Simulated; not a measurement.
**HfO2 (P2_1/c): H_i (bond centre, by O), q = +1**

Aim: the structure, spin and electronic states of H_i (bond centre, by O) in HfO2 (P2_1/c) with charge +1. The model is a cell of 96 host atoms with 1 H put in.

Main program and level: unnamed code; plane-wave PAW DFT, r2SCAN; relaxation and single points of a defect supercell at fixed charge in a uniform background.

### Step 1. Starting point

The cell holds 97 atoms: 32 Hf, 64 O and 1 H. Its edges and angles: a = 10.229 Å, b = 10.363 Å, c = 10.593 Å, α = 90.0°, β = 99.5°, γ = 90.0°. It derives from HfO2 (space group P2_1/c). Nearest the centre at fractional (0.586, 0.657, 0.389): H97 at 0.00 Å, Hf73 at 1.02 Å, O84 at 1.02 Å, O91 at 2.17 Å, O35 at 2.24 Å, O81 at 2.27 Å, O78 at 2.57 Å, Hf88 at 2.66 Å. The cell carries charge +1.

Screening for the image-charge correction: ε∞ = principal values (4.69, 5.07, 5.10), ε0 = principal values (14.94, 18.84, 20.97), from a response run on this crystal (DFPT, PBEsol) at that run's own cell.

The cell's shortest repeat is 10.2 Å.

### Step 2. Relaxation, r2SCAN

Each atom starts 0.05 Å or so off its site in a random direction. Forces are taken at one point at (¼, ¼, ¼). The cell holds 1 electron fewer than the neutral one, with a uniform background that keeps it neutral on the whole.

Input file qp1.relax/input.yaml:

```yaml
crystal:
  lattice:
    - [5.1147261, 0.0, 0.00439019]
    - [0.0, 5.18131446, 0.0]
    - [-0.87521973, 0.0, 5.22383692]
  atoms:
    - { symbol: Hf, position: [0.27617736, 0.45817268, 0.70826145] }
    - { symbol: Hf, position: [0.72382264, 0.95817268, 0.79173855] }
    - { symbol: Hf, position: [0.72382264, 0.54182732, 0.29173855] }
    - { symbol: Hf, position: [0.27617736, 0.04182732, 0.20826145] }
    - { symbol: O, position: [0.44799702, 0.74237159, 0.97842199] }
    - { symbol: O, position: [0.55200298, 0.24237159, 0.52157801] }
    - { symbol: O, position: [0.55200298, 0.25762841, 0.02157801] }
    - { symbol: O, position: [0.44799702, 0.75762841, 0.47842199] }
    - { symbol: O, position: [0.06994267, 0.3334755, 0.34426316] }
    - { symbol: O, position: [0.93005733, 0.8334755, 0.15573684] }
    - { symbol: O, position: [0.93005733, 0.6665245, 0.65573684] }
    - { symbol: O, position: [0.06994267, 0.1665245, 0.84426316] }
  supercell: [2, 2, 2]
  defects:
    - { interstitial: { symbol: H, position: [0.586124, 0.656826, 0.38854] } }
total_charge: 1
basis:
  ecutwfc: 500
  xc_grid: 2
hamiltonian:
  xc: r2scan
  pseudopotentials: { kind: paw, paw: { folder: soft_1 } }
kpoints:
  mp_grid: { grid: [1, 1, 1], shift: [0.25, 0.25, 0.25] }
scf:
  occupations: { method: fixed }
  max_iter: 100
output:
  forces: true
  charged_corrections:
    epsilon: [[5.04, 0.0, 0.14], [0.0, 5.07, 0.0], [0.14, 0.0, 4.75]]
    static_epsilon: [[20.65, 0.0, 1.35], [0.0, 18.84, 0.0], [1.35, 0.0, 15.26]]
relax:
  f_tol: 0.02
  max_steps: 80
  random_displacement: { amplitude: 0.05, seed: 6820 }
checkpoint:
  write: "../qp1.relax.run"
  compress: false
  write_wavefunctions: true
  write_every: 100000
```

Run with:

```bash
> dft run input.yaml --threads 6 --pin off --max-ram 37683MiB --backend cuda --events-out ev --progress --plain --runs-dir out
```

Numbers of over 12 decimals in the logs are rounded to 6 here.

The log of the run:

```text
[... repeated set-up lines and file paths are left out, and long positions are rounded to six places ...]
Engine: dft, x86_64-unknown-linux-gnu
Pseudopotentials: kind: paw
Pseudopotential: Hf, paw, valence charge 26, recommended cutoff 500 eV (meta_gga), soft_1/Hf.paw
Pseudopotential: O, paw, valence charge 6, recommended cutoff 500 eV (meta_gga), soft_1/O.paw
Pseudopotential: H, paw, valence charge 1, recommended cutoff 500 eV (meta_gga), soft_1/H.paw
Functional definition: r2SCAN
  parameter k0 = 0.174
  parameter k1 = 0.065
  parameter a1 = 4.9479
  exchange = r2scan_x(k0 = k0, k1 = k1, a1 = a1)
  correlation = r2scan_c
device memory: the entry about to start is reckoned to put 7.4 GiB on a device that reports 78.6 GiB free
GPU FFT provider: cuFFT
GPU libraries: cuBLAS 13.8.2, cuFFT 12.4.0, cuSOLVER 12.3.4
Crystal: 97 atoms, lattice volume = 1107.655 Å³
Basis set: ecut = 500 eV, 28081 PW (Γ), exchange–correlation on 150×160×160 points (8 copies of the dense FFT grid, shifted against one another)
Bands: 730, of which v1, the nominal top of the filled ones, is band 608 counted from 1 (607 counted from 0)
Symmetry: 1 space group operations
k-points: 1
Non-local potential: Hf, projectors of the file, l = 0: 3, l = 1: 2, l = 2: 2, l = 3: 3
Non-local potential: O, projectors of the file, l = 0: 2, l = 1: 2, l = 2: 1
Non-local potential: H, projectors of the file, l = 0: 2, l = 1: 1
PAW form: soft (Blöchl's): semilocal exchange-correlation on the pseudo side does not see the compensation charge
PAW frozen core: Hf, regenerated for the run's functional (the file was generated under x = pbe(κ = 0.804, μ = 0.219515), c = pbe(β = 0.066725))
PAW frozen core: O, regenerated for the run's functional (the file was generated under x = pbe(κ = 0.804, μ = 0.219515), c = pbe(β = 0.066725))
PAW one-centre angular grid: Hf, 974 points (default); XC on 224 Gauss nodes
PAW one-centre angular grid: O, 302 points (default); XC on 160 Gauss nodes
PAW one-centre angular grid: H, 302 points (default); XC on 160 Gauss nodes
Initial density: superposition of atomic densities (chi_scale 0.1, normalization cell, long waves kept (reshape's long-wave potential 0.12 eV rms))
Initial wavefunctions: pseudopotential atomic-orbital guess
GPU buffer pool allocated for 480000 grid points (all kernels)
GPU transforms: local potential: pruned to the plane-wave sphere, on 75×75×80; band sums: pruned to the plane-wave sphere, on 75×80×80
Functional: x = r2scan, c = r2scan; τ floored in thin density (d = 2e-4 eV/Å³)
SCF iter   1: F=—  HF=-540092.697603 eV  |F-HF|=—  |Δ(HF+E_count)|=         —  Δρ=9.52e-2  dr2=8.10e1  dr2_τ=5.61e0  ethr=3.10e-3  ⟨swp⟩=5.0  Hψ=2559  notcnv=0  defer=115
preconditioner: auto → Resta (q_TF=auto, 2.771 Å⁻¹)  ε∞=4.5  [insulator: Δε(μ)=2.726 eV  Ē_g=20.092 eV  n_scr=414 (ndim 8)  ℏωp=37.8 eV  f_vac=0.009  ε∞_Penn≈4.5]
SCF iter   2: F=—  HF=-540081.280845 eV  |F-HF|=—  |Δ(HF+E_count)|=    1.14e1  Δρ=4.66e-2  dr2=2.13e1  dr2_τ=1.50e0  ethr=3.10e-3  ⟨swp⟩=3.0  Hψ=1427  notcnv=0  defer=120
SCF iter   3: F=—  HF=-540079.478996 eV  |F-HF|=—  |Δ(HF+E_count)|=    1.80e0  Δρ=2.40e-2  dr2=5.71e0  dr2_τ=5.31e-1  ethr=1.75e-3  ⟨swp⟩=3.0  Hψ=1098  notcnv=0  defer=119
SCF iter   4: F=—  HF=-540078.320080 eV  |F-HF|=—  |Δ(HF+E_count)|=    1.16e0  Δρ=7.76e-3  dr2=4.96e-1  dr2_τ=3.66e-2  ethr=4.70e-4  ⟨swp⟩=3.0  Hψ=1424  notcnv=0  defer=120
SCF iter   5: F=—  HF=-540078.566008 eV  |F-HF|=—  |Δ(HF+E_count)|=   2.46e-1  Δρ=3.47e-3  dr2=1.26e-1  dr2_τ=1.79e-2  ethr=4.07e-5  ⟨swp⟩=4.0  Hψ=1705  notcnv=0  defer=120
SCF iter   6: F=—  HF=-540078.495813 eV  |F-HF|=—  |Δ(HF+E_count)|=   7.02e-2  Δρ=9.94e-4  dr2=1.16e-2  dr2_τ=1.88e-3  ethr=1.04e-5  ⟨swp⟩=4.0  Hψ=2256  notcnv=0  defer=120
SCF iter   7: F=—  HF=-540078.508539 eV  |F-HF|=—  |Δ(HF+E_count)|=   1.27e-2  Δρ=5.53e-4  dr2=3.18e-3  dr2_τ=4.26e-4  ethr=9.51e-7  ⟨swp⟩=3.0  Hψ=1832  notcnv=0  defer=120
SCF iter   8: F=—  HF=-540078.503205 eV  |F-HF|=—  |Δ(HF+E_count)|=   5.33e-3  Δρ=2.62e-4  dr2=7.13e-4  dr2_τ=3.82e-5  ethr=2.62e-7  ⟨swp⟩=3.0  Hψ=1293  notcnv=0  defer=120
SCF iter   9: F=—  HF=-540078.503359 eV  |F-HF|=—  |Δ(HF+E_count)|=   1.54e-4  Δρ=7.42e-5  dr2=5.15e-5  dr2_τ=6.62e-6  ethr=5.87e-8  ⟨swp⟩=3.0  Hψ=1341  notcnv=0  defer=120
SCF iter  10: F=—  HF=-540078.503378 eV  |F-HF|=—  |Δ(HF+E_count)|=   1.85e-5  Δρ=4.37e-5  dr2=1.75e-5  dr2_τ=2.37e-6  ethr=8.22e-10  ⟨swp⟩=5.0  Hψ=2973  notcnv=0
SCF iter  11: F=-540078.503371 eV  HF=-540078.503372 eV  |F-HF|=4.68e-7  |Δ(HF+E_count)|=   6.24e-6  Δρ=1.38e-5  dr2=1.62e-6  dr2_τ=1.48e-7  ethr=8.22e-10  ⟨swp⟩=5.0  Hψ=2440  notcnv=0
SCF 1 converged in 11 iterations: F = -540078.503371 eV  dr2 = 1.62e-6
  greatest PAW one-centre occupation: 0.999 electrons in one spin orbital (limit 2), on the Hf atom at site 72 (counted from 0), in its partial waves of l = 3
relax step   1: F+E_penalty+E_count = -540078.50337108 eV  Δ(F+E_penalty+E_count) = +0.000e0 eV  max|allowed force component| = 4.833e1 eV/Å  Δτ_max = 0.0000 Å  (11 SCF iters, dr2 threshold 1.00e-5 eV, accepted)
[... the SCF cycles and remarks between the steps are left out from here to the last step ...]
relax step   2: F+E_penalty+E_count = -540092.89992767 eV  Δ(F+E_penalty+E_count) = -1.440e1 eV  max|allowed force component| = 1.162e1 eV/Å  Δτ_max = 0.1831 Å  (7 SCF iters, dr2 threshold 1.00e-4 eV, accepted)
relax step   3: F+E_penalty+E_count = -540095.84320532 eV  Δ(F+E_penalty+E_count) = -2.943e0 eV  max|allowed force component| = 5.429e0 eV/Å  Δτ_max = 0.2000 Å  (7 SCF iters, dr2 threshold 1.00e-4 eV, accepted)
relax step   4: F+E_penalty+E_count = -540097.33269277 eV  Δ(F+E_penalty+E_count) = -1.489e0 eV  max|allowed force component| = 2.296e0 eV/Å  Δτ_max = 0.1996 Å  (6 SCF iters, dr2 threshold 1.00e-4 eV, accepted)
relax step   5: F+E_penalty+E_count = -540098.01620737 eV  Δ(F+E_penalty+E_count) = -6.835e-1 eV  max|allowed force component| = 2.288e0 eV/Å  Δτ_max = 0.1952 Å  (6 SCF iters, dr2 threshold 1.00e-4 eV, accepted)
relax step   6: F+E_penalty+E_count = -540098.51570341 eV  Δ(F+E_penalty+E_count) = -4.995e-1 eV  max|allowed force component| = 1.754e0 eV/Å  Δτ_max = 0.2000 Å  (5 SCF iters, dr2 threshold 1.00e-4 eV, accepted)
relax step   7: F+E_penalty+E_count = -540098.96864787 eV  Δ(F+E_penalty+E_count) = -4.529e-1 eV  max|allowed force component| = 1.882e0 eV/Å  Δτ_max = 0.1983 Å  (5 SCF iters, dr2 threshold 1.00e-4 eV, accepted)
relax step   8: F+E_penalty+E_count = -540099.25050937 eV  Δ(F+E_penalty+E_count) = -2.819e-1 eV  max|allowed force component| = 1.494e0 eV/Å  Δτ_max = 0.2000 Å  (6 SCF iters, dr2 threshold 1.00e-4 eV, accepted)
relax step   9: F+E_penalty+E_count = -540099.41290297 eV  Δ(F+E_penalty+E_count) = -1.624e-1 eV  max|allowed force component| = 1.097e0 eV/Å  Δτ_max = 0.1964 Å  (5 SCF iters, dr2 threshold 1.00e-4 eV, accepted)
relax step  10: F+E_penalty+E_count = -540099.51773577 eV  Δ(F+E_penalty+E_count) = -1.048e-1 eV  max|allowed force component| = 6.120e-1 eV/Å  Δτ_max = 0.2000 Å  (5 SCF iters, dr2 threshold 1.00e-4 eV, accepted)
relax step  11: F+E_penalty+E_count = -540099.56745771 eV  Δ(F+E_penalty+E_count) = -4.972e-2 eV  max|allowed force component| = 5.497e-1 eV/Å  Δτ_max = 0.1950 Å  (5 SCF iters, dr2 threshold 1.00e-4 eV, accepted)
relax step  12: F+E_penalty+E_count = -540099.57697116 eV  Δ(F+E_penalty+E_count) = -9.513e-3 eV  max|allowed force component| = 1.578e-1 eV/Å  Δτ_max = 0.0940 Å  (5 SCF iters, dr2 threshold 9.40e-5 eV, accepted)
relax step  13: F+E_penalty+E_count = -540099.58327112 eV  Δ(F+E_penalty+E_count) = -6.300e-3 eV  max|allowed force component| = 3.870e-2 eV/Å  Δτ_max = 0.0192 Å  (6 SCF iters, dr2 threshold 2.05e-6 eV, accepted)
SCF iter   1: F=—  HF=-540099.576500 eV  |F-HF|=—  |Δ(HF+E_count)|=         —  Δρ=2.98e-4  dr2=8.86e-4  dr2_τ=7.59e-3  ethr=6.49e-7  ⟨swp⟩=4.0  Hψ=1577  notcnv=0  defer=120
SCF iter   2: F=—  HF=-540099.577313 eV  |F-HF|=—  |Δ(HF+E_count)|=   8.13e-4  Δρ=1.53e-4  dr2=2.18e-4  dr2_τ=1.40e-5  ethr=7.28e-8  ⟨swp⟩=2.0  Hψ=1417  notcnv=0  defer=117
SCF iter   3: F=—  HF=-540099.577233 eV  |F-HF|=—  |Δ(HF+E_count)|=   8.00e-5  Δρ=4.19e-5  dr2=1.59e-5  dr2_τ=1.79e-6  ethr=1.79e-8  ⟨swp⟩=2.0  Hψ=1190  notcnv=0  defer=114
SCF iter   4: F=—  HF=-540099.583990 eV  |F-HF|=—  |Δ(HF+E_count)|=   6.76e-3  Δρ=2.06e-5  dr2=3.65e-6  dr2_τ=3.66e-7  ethr=1.31e-9  ⟨swp⟩=2.0  Hψ=1224  notcnv=0  defer=114
SCF iter   5: F=—  HF=-540099.583990 eV  |F-HF|=—  |Δ(HF+E_count)|=   4.88e-7  Δρ=7.62e-6  dr2=5.79e-7  dr2_τ=6.58e-8  ethr=3.00e-10  ⟨swp⟩=2.0  Hψ=1224  notcnv=0  defer=114
SCF iter   6: F=—  HF=-540099.583990 eV  |F-HF|=—  |Δ(HF+E_count)|=   6.15e-8  Δρ=3.50e-6  dr2=1.20e-7  dr2_τ=1.18e-8  ethr=8.22e-12  ⟨swp⟩=5.0  Hψ=3062  notcnv=0
SCF iter   7: F=-540099.583990 eV  HF=-540099.583990 eV  |F-HF|=8.15e-10  |Δ(HF+E_count)|=   2.58e-8  Δρ=1.55e-6  dr2=2.19e-8  dr2_τ=2.99e-9  ethr=8.22e-12  ⟨swp⟩=4.0  Hψ=2454  notcnv=0
SCF 14 converged in 7 iterations: F = -540099.583990 eV  dr2 = 2.19e-8
relax step  14: F+E_penalty+E_count = -540099.58398963 eV  Δ(F+E_penalty+E_count) = -7.185e-4 eV  max|allowed force component| = 1.351e-2 eV/Å  Δτ_max = 0.0041 Å  (7 SCF iters, accepted)
NSCF: frozen V_eff on 1 k-points
the band table was solved once a step of the walk had ended and its energy, with any forces and stress, was formed, with the checks that follow a solve (2994 applications of the Hamiltonian). They found nothing against the state; [...]
iter 1 solved again at ethr=1.81e-12 eV; its pass at ethr=3.10e-3 eV (dr2=2.21e-8 eV) is discarded
SCF iter   1: F=—  HF=-540099.583990 eV  |F-HF|=—  |Δ(HF+E_count)|=         —  Δρ=1.55e-6  dr2=2.20e-8  dr2_τ=3.00e-9  ethr=1.81e-12  ⟨swp⟩=2.0  Hψ=2634  notcnv=0
SCF iter   2: F=-540099.583990 eV  HF=-540099.583990 eV  |F-HF|=2.10e-9  |Δ(HF+E_count)|=   2.56e-9  Δρ=7.13e-7  dr2=6.27e-9  dr2_τ=4.22e-10  ethr=1.81e-12  ⟨swp⟩=3.0  Hψ=1950  notcnv=0
SCF 15 converged in 2 iterations: F = -540099.583990 eV  dr2 = 6.27e-9
NSCF: frozen V_eff on 1 k-points
the band table was solved once a step of the walk had ended and its energy, with any forces and stress, was formed, with the checks that follow a solve (2269 applications of the Hamiltonian). They found nothing against the state; [...]
SCF converged after 2 iterations
Free energy (F): -540099.583990 eV
Harris-Foulkes:  -540099.583990 eV  (|F-HF|=2.10e-9)
Internal energy: -540099.583990 eV  (E = F + TS)
E sigma→0 (E₀):  -540099.583990 eV
Fermi energy:    12.514122 eV
--- Per-component energies (eV) ---
  E_band       = -2238.610660
  E_kinetic    = 23856.648843
  E_local      = -236565.924014  (includes V_loc(G=0)·N_el)
  E_nonlocal   = 5270.260251
  E_hartree    = 112474.021736
  E_xc         = -12630.874131
  E_vxc        = -15545.192239  (∫ρ·V_xc dr)
  E_paw        = -257700.030338  (= ΣΔE_a)
  E_vpaw       = -5062.762834  (= ΣTr[D̂ρ^β])
  E_aug_tail   = 0.020174  (compensation charges beyond the density's cutoff)
  E_vtau       = 860.295709  (kinetic-family band-sum trace: ∫τ·v_τ [+ j·A + Jᵃ·Aᵃ] dr)
  E_ewald      = -174811.952009
  E_core_change = 8.245500  (= ΣΔE_core)
  E_smearing   = -0.000000  (= −TS)
  E_closure    = 0.000000  (closes the sum)
  E_deformation_potential = 22.217562  (in the stress; not in F)
  Σ components = -540099.583990   (vs F -540099.583990, Δ=0.00e0)
--- Forces (eV/Å), atoms counted from 1 ---
  atom   1  Hf     0.00448332    -0.01094013     0.00567378
  atom   2  Hf     0.00197027    -0.00287639     0.00802099
  [... 32 atoms left out ...]
  atom  35  O      0.00639724    -0.00738015    -0.00285773
  [... 37 atoms left out ...]
  atom  73  Hf    -0.00696196     0.01064259     0.00545979
  [... 3 atoms left out ...]
  atom  77  O     -0.00402009    -0.01183704    -0.00744345
  atom  78  O     -0.00152154     0.00419474    -0.00091349
  [... 2 atoms left out ...]
  atom  81  O      0.00668772    -0.00515519     0.00144814
  [... 2 atoms left out ...]
  atom  84  O      0.00340022    -0.00077875    -0.00439483
  [... 3 atoms left out ...]
  atom  88  Hf    -0.00712574    -0.00416394    -0.00777193
  [... 2 atoms left out ...]
  atom  91  O      0.00362393    -0.00397559    -0.00545310
  [... 5 atoms left out ...]
  atom  97  H     -0.00161596     0.00079467     0.00425600
  max |Σ_I F_I| component: 1.30e-3 eV/Å
--- Charged-cell corrections in eV (Makov–Payne, q = +1.000 e, ε = [[20.650, 0.000, 1.350], [0.000, 18.840, 0.000], [1.350, 0.000, 15.260]]) ---
  F (periodic)     = -540099.583990  (uncorrected; the corrections below are reported, never added to it)
  E_corr1          = +0.108513  (monopole, q²α_M/2ε̄L, of the cell on which ε is isotropic)
  F Makov-Payne    = -540099.475476  (F + E_corr1; no measured alignment; for a localised charge, not one spread in a band: unchecked)
  no potential alignment in this run, which stands beside a crystal: run the host's input off dft write-host-input, and read the two finished runs by dft place-levels (neither reads a slab, a wire or a sheet, whose cell leaves a vacuum)
--- Band table (eV) ---
  k-point 0: bands = ["-49.5404", "-49.5151", "-49.4638", "-49.3462", [... 722 left out ...] "21.8421", "21.8624", "21.8940", "21.9156"]
--- Relaxed structure (14 steps of the walk, 14 accepted, 0 SCFs on fresh bases) ---
  F+E_penalty+E_count = -540099.58398963 eV   max|allowed force component| = 1.351e-2 eV/Å
  atoms:
    - { symbol: Hf, position: [0.136192, 0.227128, 0.353594] }
    - { symbol: Hf, position: [0.346448, 0.475613, 0.396102] }
    [... 32 atoms left out ...]
    - { symbol: O, position: [0.465432, 0.828164, 0.332886] }
    [... 37 atoms left out ...]
    - { symbol: Hf, position: [0.644415, 0.738937, 0.350272] }
    [... 3 atoms left out ...]
    - { symbol: O, position: [0.725039, 0.875053, 0.488952] }
    - { symbol: O, position: [0.777780, 0.622904, 0.260167] }
    [... 2 atoms left out ...]
    - { symbol: O, position: [0.537502, 0.669473, 0.170817] }
    [... 2 atoms left out ...]
    - { symbol: O, position: [0.538894, 0.569895, 0.407599] }
    [... 3 atoms left out ...]
    - { symbol: Hf, position: [0.640776, 0.518463, 0.609421] }
    [... 2 atoms left out ...]
    - { symbol: O, position: [0.770082, 0.631675, 0.509328] }
    [... 5 atoms left out ...]
    - { symbol: H, position: [0.567549, 0.496129, 0.361612] }
```

The job ended after 41 s (1 × NVIDIA H100 80GB HBM3 with 6 threads of AMD EPYC 7R13 (Zen 3), shared host; peak memory 2.8 GiB).

Relaxation path:

| step | energy less that of the first step (eV) | largest force component (eV/Å) |
| --- | --- | --- |
| 1 | 0.0000 | 48.3270 |
| 2 | -14.3966 | 11.6247 |
| 3 | -17.3398 | 5.4289 |
| 4 | -18.8293 | 2.2965 |
| 5 | -19.5128 | 2.2881 |
| 6 | -20.0123 | 1.7544 |
| 7 | -20.4653 | 1.8815 |
| 8 | -20.7471 | 1.4936 |
| 9 | -20.9095 | 1.0974 |
| 10 | -21.0144 | 0.6120 |
| 11 | -21.0641 | 0.5497 |
| 12 | -21.0736 | 0.1578 |
| 13 | -21.0799 | 0.0387 |
| 14 | -21.0806 | 0.0135 |

The atoms that moved most (Å, from the sites as typed, ahead of the random displacement, the mean shift of all atoms taken out):

| atom | dx | dy | dz | length |
| --- | --- | --- | --- | --- |
| H97 | -0.143 | -1.660 | -0.278 | 1.689 |
| O84 | 0.065 | -0.133 | -0.148 | 0.210 |
| Hf2 | -0.159 | -0.030 | 0.006 | 0.162 |
| Hf73 | 0.071 | 0.108 | -0.037 | 0.134 |
| O93 | 0.025 | 0.031 | -0.071 | 0.081 |
| O35 | -0.005 | -0.047 | 0.056 | 0.073 |
| O91 | -0.058 | 0.035 | -0.012 | 0.069 |
| Hf88 | 0.018 | -0.020 | 0.059 | 0.065 |

The largest force component ends at 0.0135 eV/Å, within the tolerance of 0.02 eV/Å. The energy fell by 21.08 eV, counted from the randomly displaced start.

Neighbours of H97 at the end:

| atom | distance (Å) |
| --- | --- |
| O84 | 0.977 |
| O11 | 1.936 |
| O53 | 2.282 |
| Hf2 | 2.359 |
| O56 | 2.499 |
| Hf88 | 2.619 |
| Hf73 | 2.645 |
| O81 | 2.684 |

(Part 1 of 2 ends here.)

[Logs are printed without paths, hosts, clocks, repeated set-up lines and the standing remarks that a program may print on its own settings, such as how far it seeks lower states.]

[Hosts, paths, dates, database ids (printed as entryN), source tags and the programs' standing remarks are cut or masked in the printed files.]

[A defect's name tells the site on which it was built; relaxed atoms can leave that site.]

[For some hosts the program warned that the k-mesh of the response run may be too coarse for force constants and the static dielectric constant; such warnings are not shown here.]
